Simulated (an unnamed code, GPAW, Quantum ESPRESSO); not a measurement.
# CaS: valence-band photoemission, part 2 of 2

What would valence photoemission of CaS look like, and what sets its shape?

unnamed code, Quantum ESPRESSO 7.5 and GPAW 26.7.0; DFT, PBE, plane-wave PAW, default files, scalar-relativistic (the session's first sound run).

So far. Step 3 (With PBEsol): At this level the gap is 2.23 eV on the path. Step 4 (With LDA): At this level the gap is 2.14 eV on the path.

The database entry behind the starting cell differs from later determinations by our own check (0.1 to 0.3 % short, probably kX units), so it need not match the best structure at ambient conditions.

**6. Another volume**

A changed volume shows how band widths and levels follow the bond length.

The cell differs from the one that the last finished run ended in (a 4.021 → 4.074 Å, b 4.021 → 4.074 Å, c 4.021 → 4.074 Å).

input.yaml

```yaml
crystal:
  lattice:
    - [0.0, 2.8804121851, 2.8804121851]
    - [2.8804121851, 0.0, 2.8804121851]
    - [2.8804121851, 2.8804121851, 0.0]
  atoms:
    - { symbol: Ca, position: [0.0, 0.0, 0.0] }
    - { symbol: S, position: [0.5, 0.5, 0.5] }
kpoints:
  mp_grid: { grid: [8, 8, 8] }
  band_path:
    path:
      - [[0.0, 0.0, 0.0], [0.5, 0.0, 0.5], [0.625, 0.25, 0.625]]
      - [[0.375, 0.375, 0.75], [0.0, 0.0, 0.0], [0.5, 0.5, 0.5], [0.5, 0.25, 0.75], [0.5, 0.0, 0.5]]
    npoints: 15
scf:
  occupations: { method: fermi_dirac, width: 0.02 }
  n_extra_bands: 8
hamiltonian:
  xc: pbe
  pseudopotentials: { kind: paw }
output:
  forces: true
  stress: true
  dos:
    projected: true
    de: 0.05
    e_range: [-28, 12]
    nscf_kmesh: { grid: [14, 14, 14] }
  fatbands: true
```

On the command line:

```console
> dft run input.yaml --threads 4 --pin off --max-ram 12288MiB --backend cpu --events-out ev --progress --plain --runs-dir out
```

Elapsed: 1.2 s, on 4 threads of Intel Xeon Platinum 8375C at 2.90GHz (Ice Lake), shared host; peak memory 0.54 GiB; 4 s of CPU time.

Numbers from this step:

```yaml
free_energy: -2723.2567 eV
fermi_energy: 6.837 eV
pressure: -1.386 GPa
gap_on_the_k_mesh: 2.435 eV
gap_on_the_path: 2.435 eV
least_direct_gap_on_the_path: 3.216 eV
```

Electronic bands along the path, in eV, zero at the valence-band maximum; v1 is the highest filled band, c1 the lowest empty one:

```tsv
point	v4	v3	v2	v1	c1	c2	c3	c4
Γ	-11.21	0.00	0.00	0.00	3.94	4.16	4.16	4.16
0.47 of the way	-10.86	-1.78	-0.47	-0.47	3.25	4.94	5.06	5.66
X	-10.62	-2.20	-0.78	-0.78	2.44	5.53	5.85	6.60
0.53 of the way	-10.59	-2.14	-1.18	-0.85	2.87	5.81	6.26	6.51
U	-10.54	-1.97	-1.79	-0.97	3.69	6.18	6.28	6.31
jump to K	-10.54	-1.97	-1.79	-0.97	3.69	6.18	6.28	6.31
0.47 of the way	-10.71	-2.12	-0.93	-0.89	4.67	5.01	5.21	5.91
Γ	-11.21	0.00	0.00	0.00	3.94	4.16	4.16	4.16
0.53 of the way	-10.82	-1.90	-0.68	-0.68	4.29	5.02	5.02	6.18
L	-10.47	-2.97	-1.08	-1.08	5.14	5.94	6.08	6.08
0.53 of the way	-10.50	-2.47	-1.46	-1.11	4.91	5.18	6.34	6.57
W	-10.52	-1.72	-1.72	-1.48	4.78	4.78	5.88	6.27
0.47 of the way	-10.57	-2.07	-1.19	-1.19	3.29	5.73	6.13	6.43
X	-10.62	-2.20	-0.78	-0.78	2.44	5.53	5.85	6.60
```

Of the projections kept (Ca s, S s, S p, not projected), the largest for each band there; the rest of the weight can lie on other orbitals:

```tsv
point	v4	v3	v2	v1	c1	c2	c3	c4
Γ	S s 0.64	S p 0.99	S p 0.99	S p 0.99	Ca s 0.64	not projected 1.00	not projected 1.00	not projected 1.00
X	S s 0.94	S p 0.96	S p 0.98	S p 0.98	not projected 1.00	not projected 1.00	Ca s 0.89	not projected 0.99
U	S s 0.98	S p 0.95	S p 0.87	S p 0.95	not projected 0.98	not projected 0.98	not projected 0.81	not projected 1.00
K	S s 0.98	S p 0.95	S p 0.87	S p 0.95	not projected 0.98	not projected 0.98	not projected 0.81	not projected 1.00
Γ	S s 0.64	S p 0.99	S p 0.99	S p 0.99	Ca s 0.64	not projected 1.00	not projected 1.00	not projected 1.00
L	S s 0.98	S p 0.73	S p 0.92	S p 0.92	not projected 1.00	not projected 0.91	not projected 0.99	not projected 0.99
```

The two runs compared:

```tsv
quantity	this run	base run	difference
gap on the path (eV)	2.4349	2.3518	0.0831
least direct gap on the path (eV)	3.2164	3.161	0.0554
gap on the k-mesh (eV)	2.4349	2.3518	0.0831
```

One result that differs is the gap on the k-mesh, 2.43 eV against 2.35 eV.

**7. Quantum ESPRESSO: self-consistent run**

This step: DFT, PBE, plane waves, ultrasoft GBRV pseudopotentials, scalar-relativistic (Quantum ESPRESSO 7.5).

The main run's cell is run in Quantum ESPRESSO, with other potentials, to see which digits hang on the program.

scf.in

```
&control
  calculation = 'scf'
  prefix = 'pes'
  outdir = './tmp'
  pseudo_dir = './pp'
  tprnfor = .true.
  tstress = .true.
/
&system
  ibrav = 0
  nat = 2
  ntyp = 2
  ecutwfc = 40.0
  ecutrho = 200.0
  occupations = 'smearing'
  nbnd = 16
  smearing = 'fd'
  degauss = 0.00147
/
&electrons
  conv_thr = 1.2e-08
  mixing_beta = 0.5
  electron_maxstep = 120
/
ATOMIC_SPECIES
Ca 40.0780 ca_pbe_v1.uspp.F.UPF
S 32.0600 s_pbe_v1.4.uspp.F.UPF
CELL_PARAMETERS angstrom
 0.000000000 2.843000000 2.843000000
 2.843000000 0.000000000 2.843000000
 2.843000000 2.843000000 0.000000000
ATOMIC_POSITIONS crystal
Ca 0.000000000 0.000000000 0.000000000
S 0.500000000 0.500000000 0.500000000
K_POINTS automatic
8 8 8 0 0 0
```

On the command line:

```console
> OMP_NUM_THREADS=1 mpirun -n 4 pw.x -nk 4 -in scf.in > scf.out
```

Numbers from this step:

```yaml
free_energy: -1351.6152 eV
fermi_energy: 7.810 eV
pressure: 0.728 GPa
gap_on_the_k_mesh: 2.355 eV
```

At this level the gap is 2.35 eV on the k-mesh of the self-consistent run, which can miss the band edges.

**8. Quantum ESPRESSO: denser mesh**

The levels for the density of states are solved on the fixed potential, without another SCF cycle.

nscf.in, as its differences from scf.in of step 7:

```diff
@@ -1,3 +1,3 @@
 &control
-  calculation = 'scf'
+  calculation = 'nscf'
   prefix = 'pes'
@@ -5,4 +5,3 @@
   pseudo_dir = './pp'
-  tprnfor = .true.
-  tstress = .true.
+  verbosity = 'high'
 /
@@ -23,2 +22,3 @@
   electron_maxstep = 120
+  diago_full_acc = .true.
 /
@@ -35,2 +35,2 @@
 K_POINTS automatic
-8 8 8 0 0 0
+14 14 14 0 0 0
```

On the command line:

```console
> OMP_NUM_THREADS=1 mpirun -n 4 pw.x -nk 4 -in nscf.in > nscf.out
```

**9. Projected DOS and spectra**

projwfc.x splits the states by atom and shell, which the spectra need, since each shell has its own cross section.

projwfc.in

```
&projwfc
  prefix = 'pes'
  outdir = './tmp'
  filpdos = 'pes'
  ngauss = 0
  degauss = 0.00735
  DeltaE = 0.05
  Emin = -20.19
  Emax = 19.81
/
```

On the command line:

```console
> OMP_NUM_THREADS=1 mpirun -n 4 projwfc.x -nk 4 -in projwfc.in > projwfc.out
```

This step gave:

```
gap from the DOS mesh                          : 2.354 eV
share of occupied states in no projected shell : 0.0028 of the occupied states in the window
```

**10. Quantum ESPRESSO: bands**

The bands are solved at chosen points on the fixed potential.

bands.in, as its differences from nscf.in of step 8:

```diff
@@ -1,3 +1,3 @@
 &control
-  calculation = 'nscf'
+  calculation = 'bands'
   prefix = 'pes'
@@ -34,3 +34,12 @@
 S 0.500000000 0.500000000 0.500000000
-K_POINTS automatic
-14 14 14 0 0 0
+K_POINTS crystal
+92
+ 0.00000000 0.00000000 0.00000000 1
+ 0.03333333 0.00000000 0.03333333 1
+ 0.06666667 0.00000000 0.06666667 1
+ 0.10000000 0.00000000 0.10000000 1
+ 0.13333333 0.00000000 0.13333333 1
+ 0.16666667 0.00000000 0.16666667 1
+ ! [... 84 more points ...]
+ 0.50000000 0.01666667 0.51666667 1
+ 0.50000000 0.00000000 0.50000000 1
```

On the command line:

```console
> OMP_NUM_THREADS=1 mpirun -n 4 pw.x -nk 4 -in bands.in > bands.out
```

Numbers from this step:

```yaml
gap_on_the_path: 2.354 eV
least_direct_gap_on_the_path: 3.163 eV
valence_top_on_path: 3.00e-4 eV
```

The electronic bands at the labelled points (eV, zero at the valence-band maximum; v1 is the highest filled band, c1 the lowest empty one):

```tsv
point	v4	v3	v2	v1	c1	c2	c3	c4
Γ	-11.33	0.00	0.00	0.00	4.17	4.17	4.17	4.18
0.47 of the way	-10.96	-1.86	-0.49	-0.49	3.20	5.11	5.12	5.75
X	-10.71	-2.28	-0.81	-0.81	2.35	5.61	6.04	6.79
0.47 of the way	-10.68	-2.23	-1.14	-0.87	2.72	5.84	6.37	6.70
U	-10.60	-2.04	-1.87	-1.02	3.68	6.32	6.44	6.44
jump to K	-10.60	-2.04	-1.87	-1.02	3.68	6.32	6.44	6.44
0.47 of the way	-10.79	-2.21	-0.98	-0.95	4.72	5.06	5.34	6.03
Γ	-11.33	0.00	0.00	0.00	4.17	4.17	4.17	4.18
0.53 of the way	-10.91	-1.97	-0.73	-0.73	4.33	5.07	5.07	6.34
L	-10.52	-3.10	-1.16	-1.16	5.22	6.08	6.21	6.21
0.53 of the way	-10.56	-2.58	-1.53	-1.18	4.97	5.25	6.48	6.75
W	-10.59	-1.79	-1.79	-1.55	4.83	4.83	6.01	6.44
0.47 of the way	-10.64	-2.15	-1.25	-1.24	3.26	5.85	6.25	6.60
X	-10.71	-2.28	-0.81	-0.81	2.35	5.61	6.04	6.79
```

On this path the gap is indirect, 2.35 eV, with the valence top at Γ and the conduction bottom at X. The least direct gap is 3.16 eV.

**11. GPAW, plane waves**

This step: DFT, PBE, PAW datasets of GPAW, plane waves, scalar-relativistic (GPAW 26.7.0).

GPAW, with its own PAW datasets and plane waves, is a further check on the main run's cell.

run.py

```python
import json
import numpy as np
from ase import Atoms
from ase.parallel import paropen
from gpaw import GPAW, PW, FermiDirac, Mixer, MixerDif, setup_paths

atoms = Atoms(['Ca', 'S'],
              cell=[[0.0, 2.843, 2.843], [2.843, 0.0, 2.843], [2.843, 2.843, 0.0]],
              scaled_positions=[[0.0, 0.0, 0.0], [0.5, 0.5, 0.5]],
              pbc=(True, True, True))
params = dict(mode=PW(420),
              xc='PBE',
              kpts={'size': (8, 8, 8), 'gamma': True},
              occupations=FermiDirac(0.02),
              nbands=-8,
              maxiter=200,
              txt='gs.txt')
atoms.calc = calc = GPAW(**params)
atoms.get_potential_energy()
ef = calc.get_fermi_level()
nk, ns = len(calc.get_ibz_k_points()), calc.get_number_of_spins()
out = dict(free=atoms.get_potential_energy(force_consistent=True), ef=ef, nel=calc.get_number_of_electrons(), cell=atoms.cell[:], frac=atoms.get_scaled_positions(wrap=False),
           eig=[[calc.get_eigenvalues(k, s) for k in range(nk)] for s in range(ns)], forces=atoms.get_forces(apply_constraint=False))
dense = calc.fixed_density(kpts={'size': (12, 12, 12), 'gamma': True}, txt='dos.txt')
out['eig_dense'] = [[dense.get_eigenvalues(k, s) for k in range(len(dense.get_ibz_k_points()))] for s in range(ns)]
dos = dense.dos(shift_fermi_level=False)
e = ef + np.arange(-28, 12, 0.05)
out['e'], out['dos'] = e - ef, dos.raw_dos(e, width=0.1)
kpts = [[0.0, 0.0, 0.0], [0.033333, 0.0, 0.033333], [0.066667, 0.0, 0.066667], [0.1, 0.0, 0.1], ..., [0.5, 0.0, 0.5]]  # list cut here
bands = calc.fixed_density(kpts=kpts, symmetry='off', txt='bands.txt', convergence={'bands': -2})
out['band_e'] = [[bands.get_eigenvalues(k, s) for k in range(len(kpts))] for s in range(ns)]
with paropen('out.json', 'w') as f:
    json.dump(out, f, default=lambda a: a.tolist())
```

On the command line:

```console
> OMP_NUM_THREADS=1 mpirun -n 4 gpaw python run.py > run.log
```

This step gave:

```yaml
free_energy: -10.42 eV
fermi_energy: 5.795 eV
gap_on_the_path: 2.374 eV
least_direct_gap_on_the_path: 3.185 eV
valence_top_on_path: 0 eV
gap_from_the_dos_mesh: 2.374 eV
```

Electronic bands along the path, in eV, zero at the valence-band maximum; v1 is the highest filled band, c1 the lowest empty one:

```tsv
point	v4	v3	v2	v1	c1	c2	c3	c4
Γ	-11.33	0.00	0.00	0.00	4.17	4.17	4.17	4.18
0.47 of the way	-10.96	-1.86	-0.49	-0.49	3.21	5.10	5.12	5.73
X	-10.70	-2.29	-0.81	-0.81	2.37	5.58	6.04	6.75
0.47 of the way	-10.67	-2.24	-1.15	-0.87	2.73	5.81	6.37	6.66
U	-10.60	-2.05	-1.87	-1.02	3.69	6.29	6.41	6.41
jump to K	-10.60	-2.05	-1.87	-1.02	3.69	6.29	6.41	6.41
0.47 of the way	-10.79	-2.21	-0.98	-0.94	4.72	5.05	5.32	6.00
Γ	-11.33	0.00	0.00	0.00	4.17	4.17	4.17	4.18
0.53 of the way	-10.91	-1.97	-0.72	-0.72	4.33	5.06	5.06	6.31
L	-10.52	-3.10	-1.14	-1.14	5.22	6.05	6.18	6.18
0.53 of the way	-10.55	-2.58	-1.53	-1.17	4.96	5.24	6.45	6.71
W	-10.59	-1.79	-1.79	-1.55	4.83	4.83	5.99	6.40
0.47 of the way	-10.64	-2.15	-1.24	-1.24	3.27	5.83	6.22	6.56
X	-10.70	-2.29	-0.81	-0.81	2.37	5.58	6.04	6.75
```

The DOS has structure finer than the step of the table below, so its rows give means over 1 eV, whole bins alone (the curve runs from -21.6 to 7.92 eV). Peaks (eV: height): -20.3: 26.2, -10.6: 6.41, -1.1: 6.36, 6.1: 5.99.

DOS against E, zero at the valence-band maximum; means over each step:

```tsv
E (eV)	DOS (states/eV/cell)
-21	0.0273
-20	5.97
-19	0
-18	0
-17	0
-16	0
-15	0
-14	0
-13	0
-12	8.0e-5
-11	1.78
-10	0.219
-9	0
-8	0
-7	0
-6	0
-5	0
-4	0
-3	0.527
-2	1.83
-1	3.37
0	0.270
1	0
2	0.0121
3	0.372
4	1.01
5	1.97
6	4.37
7	2.70
```

**12. GPAW with atomic orbitals**

This step: DFT, PBE, PAW datasets of GPAW, numerical atomic orbitals (LCAO), scalar-relativistic (GPAW 26.7.0).

An atomic-orbital basis pays off in large cells; this run shows what it costs in accuracy.

Edit run.py of step 11 so:

```diff
@@ -10,3 +10,3 @@
               pbc=(True, True, True))
-params = dict(mode=PW(420),
+params = dict(mode='lcao',
               xc='PBE',
@@ -16,3 +16,5 @@
               maxiter=200,
-              txt='gs.txt')
+              txt='gs.txt',
+              basis='dzp',
+              h=0.2)
 atoms.calc = calc = GPAW(**params)
@@ -29,3 +31,3 @@
 kpts = [[0.0, 0.0, 0.0], [0.033333, 0.0, 0.033333], [0.066667, 0.0, 0.066667], [0.1, 0.0, 0.1], ..., [0.5, 0.0, 0.5]]  # list cut here
-bands = calc.fixed_density(kpts=kpts, symmetry='off', txt='bands.txt', convergence={'bands': -2})
+bands = calc.fixed_density(kpts=kpts, symmetry='off', txt='bands.txt')
 out['band_e'] = [[bands.get_eigenvalues(k, s) for k in range(len(kpts))] for s in range(ns)]
```

Numbers from this step:

| Quantity | Value |
| --- | --- |
| free energy | -9.930 eV |
| Fermi energy | 5.207 eV |
| gap on the path | 2.387 eV |
| least direct gap on the path | 3.202 eV |
| gap from the DOS mesh | 2.387 eV |

Electronic bands along the path, in eV, zero at the valence-band maximum; v1 is the highest filled band, c1 the lowest empty one:

```tsv
point	v4	v3	v2	v1	c1	c2	c3	c4
Γ	-11.35	0.00	0.00	0.00	4.14	4.18	4.18	4.18
0.47 of the way	-10.97	-1.88	-0.50	-0.50	3.23	5.15	5.18	5.77
X	-10.71	-2.31	-0.82	-0.81	2.39	5.70	6.07	6.80
0.47 of the way	-10.68	-2.26	-1.15	-0.88	2.75	5.90	6.41	6.70
U	-10.61	-2.07	-1.89	-1.03	3.73	6.34	6.46	6.47
jump to K	-10.61	-2.07	-1.89	-1.03	3.73	6.34	6.46	6.47
0.47 of the way	-10.80	-2.23	-0.99	-0.95	4.76	5.08	5.39	6.05
Γ	-11.35	0.00	0.00	0.00	4.14	4.18	4.18	4.18
0.53 of the way	-10.93	-1.99	-0.73	-0.73	4.36	5.09	5.09	6.41
L	-10.53	-3.13	-1.16	-1.16	5.29	6.10	6.21	6.21
0.53 of the way	-10.57	-2.60	-1.55	-1.18	5.01	5.30	6.49	6.78
W	-10.60	-1.81	-1.81	-1.56	4.89	4.89	6.06	6.46
0.47 of the way	-10.65	-2.17	-1.25	-1.25	3.29	5.91	6.29	6.62
X	-10.71	-2.31	-0.82	-0.81	2.39	5.70	6.07	6.80
```

The DOS has structure finer than the step of the table below, so its rows give means over 0.5 eV, whole bins alone (the curve runs from -21.6 to 7.99 eV). Peaks (eV: height): -20.21: 24.8, -10.61: 6.55, -1.11: 6.25, 6.09: 6.08.

The DOS by E, zero at the valence-band maximum; means over each step:

E (eV), DOS (states/eV/cell) and a bar:
```
    -21.0        0.0 
    -20.5        6.4 ##############################
    -20.0        5.6 ##########################
    -19.5        0.0 
    -19.0        0.0 
    -18.5        0.0 
    -18.0        0.0 
    -17.5        0.0 
    -17.0        0.0 
    -16.5        0.0 
    -16.0        0.0 
    -15.5        0.0 
    -15.0        0.0 
    -14.5        0.0 
    -14.0        0.0 
    -13.5        0.0 
    -13.0        0.0 
    -12.5        0.0 
    -12.0        0.0 
    -11.5        0.1 
    -11.0        1.3 ######
    -10.5        2.7 ############
    -10.0        0.0 
     -9.5        0.0 
     -9.0        0.0 
     -8.5        0.0 
     -8.0        0.0 
     -7.5        0.0 
     -7.0        0.0 
     -6.5        0.0 
     -6.0        0.0 
     -5.5        0.0 
     -5.0        0.0 
     -4.5        0.0 
     -4.0        0.0 
     -3.5        0.0 
     -3.0        0.4 ##
     -2.5        2.2 ##########
     -2.0        1.4 ######
     -1.5        2.4 ###########
     -1.0        4.4 ####################
     -0.5        1.1 #####
      0.0        0.1 #
      0.5        0.0 
      1.0        0.0 
      1.5        0.0 
      2.0        0.0 
      2.5        0.1 #
      3.0        0.4 ##
      3.5        0.6 ###
      4.0        1.0 #####
      4.5        1.5 #######
      5.0        1.9 #########
      5.5        2.8 #############
      6.0        4.3 ####################
      6.5        5.2 ########################
      7.0        2.6 ############
      7.5        1.1 #####
```

**13. Cross-check between programs**

Same cell, functional and SCF mesh; potentials, basis and cutoffs are each program's own. Levels count from each run's own zero. The LCAO run uses a double-zeta polarised basis, which isn't converged: its levels can miss those of plane waves by tenths of an eV or more, filled ones included.

```tsv
quantity	unnamed code	QE	GPAW	GPAW LCAO
gap on the path (eV)	2.35	2.35	2.37	2.39
```

**14. Another try**

In this try the input is made faulty on purpose, to show what that does.

This step: DFT, PBE, plane-wave PAW, default files, scalar-relativistic; changed: crystal.atoms[0].symbol = "CAx", scf.max_iter = 75 (unnamed code).

input.yaml

```yaml
crystal:
  lattice:
    - [0.0, 2.843, 2.843]
    - [2.843, 0.0, 2.843]
    - [2.843, 2.843, 0.0]
  atoms:
    - { symbol: CAx, position: [0.0, 0.0, 0.0] }
    - { symbol: S, position: [0.5, 0.5, 0.5] }
kpoints:
  mp_grid: { grid: [8, 8, 8] }
scf:
  occupations: { method: fermi_dirac, width: 0.02 }
  n_extra_bands: 8
  max_iter: 75
hamiltonian:
  xc: pbe
  pseudopotentials: { kind: paw }
output:
  forces: true
  stress: true
  dos:
    projected: true
    de: 0.05
    e_range: [-28, 12]
    nscf_kmesh: { grid: [14, 14, 14] }
```

On the command line:

```console
> dft run input.yaml --threads 4 --pin off --max-ram 12288MiB --backend cpu --events-out ev --progress --plain --runs-dir out
```

Run time: 0.02 s. Hardware: 4 threads; peak memory 0.048 GiB.

The program refused the input before any cycle.

The program's message: “Error: YAML parse error: error: line 7 column 17: `CAx` is not an element symbol (H … Og, case-exact)”

The change that led to it: crystal.atoms[0].symbol = "CAx".

**15. Summary of results**

| Item | Value |
| --- | --- |
| least gap on the mesh and the path | 2.35 eV |
| strongest listed peak within 13 eV of the zero, at 1486.7 eV | 10.6 eV binding, mostly S 3s |
| strongest listed peak within 13 eV of the zero, at 21.2 eV | 1.1 eV binding, mostly S 3p |
| PBE (3 s on 4 threads) | gap 2.35 eV, highest Al Kα peak within 13 eV at 10.6 eV (S 3s) |
| PBEsol (1.2 s on 4 threads) | gap 2.23 eV, highest Al Kα peak within 13 eV at 10.6 eV (S 3s) |
| LDA (1.2 s on 4 threads) | gap 2.14 eV, highest Al Kα peak within 13 eV at 10.6 eV (S 3s) |
| coarse-dos (0.48 s on 4 threads) | gap 2.35 eV on a coarse mesh, an upper bound, highest Al Kα peak within 13 eV at 10.7 eV (S 3s) |
| volume × 1.04 (1.2 s on 4 threads) | gap 2.43 eV, highest Al Kα peak within 13 eV at 10.6 eV (S 3s) |
| qe | gap 2.35 eV, highest Al Kα peak within 13 eV at 10.7 eV (S 3s) |

**Reading.** CaS is an insulator or semiconductor at the base level (gap 2.35 eV), and its valence spectrum changes with photon energy as the shells' cross sections do. At 21.2 eV the valence spectrum has its highest listed peaks within 9.15 eV at 1.1 eV (S 3p) and 2.3 eV (S 3p). At 1486.7 eV the valence spectrum has its highest listed peaks within 13 eV at 1.1 eV (S 3p), 2.3 eV (S 3p) and 10.6 eV (S 3s), and the deeper Ca 3p line at 20.2 eV is higher still (without the spin–orbit splitting that a measurement shows). The shell named is the one with most of the intensity, cross sections included, not always the one with most states there. In the main run, from 1486.7 eV towards hard X-rays the S 3s share grows by 28 points, as its cross section falls more slowly with photon energy than those of the shells it gains on. With PBEsol, the gap on the path moves from 2.35 to 2.23 eV. With LDA, the gap on the path moves from 2.35 to 2.14 eV. With coarser mesh for the DOS, the gap stays within 0.02 eV. With volume scaled by 1.04, the gap on the path moves from 2.35 to 2.43 eV. The plane-wave programs agree on the gap on the path to 0.02 eV. At 21.2 eV the area is led by S 3p (87 %), at 9251.7 eV by S 3s (46 %), a shell that the model's window at 21.2 eV leaves out. These are Kohn–Sham levels; self-energy shifts and satellites are missing. Each run has its own recipe for the spectra (widths, photon energies, in some runs the light), so peak heights and places can differ between runs for that reason too. Semilocal Kohn–Sham gaps are too small as a rule.

[Logs are printed without paths, hosts, clocks, repeated set-up lines and the standing remarks that a program may print on its own settings, such as how far it seeks lower states.]

[Hosts, paths, dates, database ids (printed as entryN), source tags and the programs' standing remarks are cut or masked in the printed files.]

[Maps of the electrostatic potential energy from the unnamed code leave out the sawtooth potential of an applied field or a dipole correction, so their vacuum need not be flat; work functions include it.]

[Peak lists hold at most the 14 tallest peaks of each spectrum; further lines can be left out.]
